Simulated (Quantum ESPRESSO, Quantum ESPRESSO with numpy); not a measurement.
# BaS: gap against imposed strain, fitted and tested on a withheld row

System: BaS, 1 Ba and 1 S in the cell. From the study “BaS under biaxial strain, [001] free”.

Method: DFT LDA, scalar-relativistic, plane waves, GBRV ultrasoft pseudopotentials (Quantum ESPRESSO 7.5). Settings shared by all rows: cutoff 40 Ry, 6×6×6 k-mesh. Under compression the gap changes by -55 meV for each per cent of compression (line through 5 points, worst residual 1 meV). Under tension the gap changes by -9 meV for each per cent of tension (line through 5 points, worst residual 0 meV). The strain splits the valence top: the next level lies 52 meV below it at -1 % and 48 meV below it at +1 %. Without spin–orbit coupling, spacings that are not well above its splitting, and the hole masses, are not those of the real crystal. Semilocal functionals usually give gaps that are too small, and light masses that are too light along with them. Spin–orbit coupling is left out, which can shift and split bands of the heavier elements.

In-plane strain imposed, axis [001] free.

Results; the value marked ? is withheld:

| imposed strain | gap (eV) |
| --- | --- |
| -0.02 | 1.7874 |
| -0.015 | 1.8164 |
| -0.01 | 1.8446 |
| -0.005 | 1.8718 |
| 0 | 1.8982 |
| 0.005 | 1.8934 |
| 0.01 | ? |
| 0.015 | 1.8858 |
| 0.02 | 1.8806 |

**Question.** What gap should the row at imposed strain = 0.01 hold? Fit a suitable law to the other rows.

**Law.** Strain of this kind splits degenerate edges, and another branch bounds the gap on each side of zero, so two straight lines meet in a kink at x = 0, where x is the imposed strain. In symbols, E_g = c0 + c1 min(x, 0) + c2 max(x, 0), with gap in eV.

**Fit.** Least squares on 8 rows gives c0 = 1.89877, c1 = 5.51916 and c2 = -0.899535.

| imposed strain | computed | fit | computed − fit |
| --- | --- | --- | --- |
| -0.02 | 1.7874 | 1.78839 | -0.00099 |
| -0.015 | 1.8164 | 1.81598 | 0.00042 |
| -0.01 | 1.8446 | 1.84358 | 0.00102 |
| -0.005 | 1.8718 | 1.87117 | 0.00063 |
| 0 | 1.8982 | 1.89877 | -0.00057 |
| 0.005 | 1.8934 | 1.89427 | -0.00087 |
| 0.015 | 1.8858 | 1.88528 | 0.00052 |
| 0.02 | 1.8806 | 1.88078 | -0.00018 |

The gap moves by -55.2 meV for each per cent of compression and by -9 meV for each per cent of tension.

**Prediction.** At imposed strain = 0.01 the law predicts 1.88977 eV. The computed value is 1.8900 eV, 0.00023 above the prediction (under 0.1 % of it). The row lies between fitted rows, so this is an interpolation. The miss is smaller than the rms residual of the fit, 0.00070.

Wall times in the study that this comes from, which may hold more runs than are used here (Quantum ESPRESSO's pw.x, LDA, BaS, 2 atoms, cutoff 40 Ry), all on 4 MPI ranks of Arm Neoverse V1, shared host:

| run | k-mesh | dense mesh | runs | wall time |
| --- | --- | --- | --- | --- |
| SCF | 6×6×6 | – | 16 | 5 to 8.7 s each |
| cell relaxation | 6×6×6 | – | 1 | 32 s |
| states at fixed density | 14×14×14 | 14×14×14 | 1 | 18 s |
| bands at fixed density | – | – | 18 | 9.6 to 45 s each |
| states at fixed density | 12×12×12 | 12×12×12 | 8 | 28 to 29 s each |

Each time is that of one step. Some steps read the files of earlier runs, which need not all be listed here.

[Hosts, paths, dates, database ids (printed as entryN), source tags and the programs' standing remarks are cut or masked in the printed files.]
